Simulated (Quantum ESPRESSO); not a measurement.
```cif
data_cscah3
_symmetry_space_group_name_H-M 'Pm-3m'
_symmetry_Int_Tables_number 221
_cell_length_a 4.4671
_cell_length_b 4.4671
_cell_length_c 4.4671
_cell_angle_alpha 90.000
_cell_angle_beta 90.000
_cell_angle_gamma 90.000
_cell_volume 89.14
loop_
_atom_site_label
_atom_site_type_symbol
_atom_site_symmetry_multiplicity
_atom_site_Wyckoff_symbol
_atom_site_fract_x
_atom_site_fract_y
_atom_site_fract_z
_atom_site_occupancy
Cs1 Cs 1 a 0.00000 0.00000 0.00000 1
Ca1 Ca 1 b 0.50000 0.50000 0.50000 1
H1 H 3 c 0.50000 0.00000 0.50000 1
_calc_subject 'CsCaH3 (Pm-3m): zone-centre phonons'
_calc_method 'DFT LDA, scalar-relativistic, plane waves, PseudoDojo norm-conserving pseudopotentials'
_calc_program 'Quantum ESPRESSO 7.5'
_calc_settings_of_one_run 'cutoff 81 Ry, 4×4×4 k-mesh, fixed occupations, response threshold 1.00e-18, field response on, q point (0, 0, 0)'
_calc_notes 'These are harmonic frequencies at zero temperature: anharmonic shifts and linewidths and thermal expansion are left out. Spin-orbit coupling is left out, which can matter for the heavy elements here. The structure comes from a database and need not be the phase that is stable at ambient conditions.'
_calc_space_group_after_relaxation 'Pm-3m'
_calc_volume_per_atom '17.8 Å³'
_calc_gap_on_the_k_mesh '2.67 eV'
_calc_highest_optical_zone_centre_mode_no_lo_to_term '1110 cm⁻¹'
_calc_lowest_optical_zone_centre_mode '117.3 cm⁻¹'
_calc_highest_mode_moved_by_the_lo_to_term '1196 cm⁻¹'
_calc_mean_high_frequency_dielectric_constant '3.89'
_calc_largest_born_charge_in_size_third_of_the_trace '1.93 e'
_calc_mean_static_dielectric_constant '9.94'
_calc_imaginary_optical_modes_at_the_zone_centre_no_q_mesh_in_this_session 'none'
```

Wall times in the study that this comes from, which may hold more runs than are used here (LDA, CsCaH3, 5 atoms, k-mesh 4×4×4), on shared hosts:

| program | run | cutoff | hardware | runs | wall time |
| --- | --- | --- | --- | --- | --- |
| Quantum ESPRESSO's pw.x | SCF | 81 Ry | 4 MPI ranks of Intel Xeon at 2.70GHz | 2 | 8.5 to 11 s each |
| Quantum ESPRESSO's pw.x | cell relaxation | 97 Ry | 4 MPI ranks of Intel Xeon at 2.70GHz | 1 | 70 s |
| Quantum ESPRESSO's ph.x | phonons by linear response | 81 Ry | 4 MPI ranks of Intel Xeon at 2.70GHz | 1 | 4 min |
| Quantum ESPRESSO's dynmat.x | zone-centre modes, IR and Raman | 81 Ry | 1 thread of Intel Xeon at 2.70GHz | 2 | 0.71 to 0.84 s each |
| Quantum ESPRESSO's dynmat.x | zone-centre modes, IR and Raman (altered settings) | 81 Ry | 1 thread of Intel Xeon at 2.70GHz | 1 | 0.67 s |

Each time is that of one step. Some steps read the files of earlier runs, which need not all be listed here.

[Host names and launcher messages were left out of these logs when they were recorded.]

[Logs are printed without paths, hosts, clocks, repeated set-up lines and the standing remarks that a program may print on its own settings, such as how far it seeks lower states.]

[Hosts, paths, dates, database ids (printed as entryN), source tags and the programs' standing remarks are cut or masked in the printed files.]
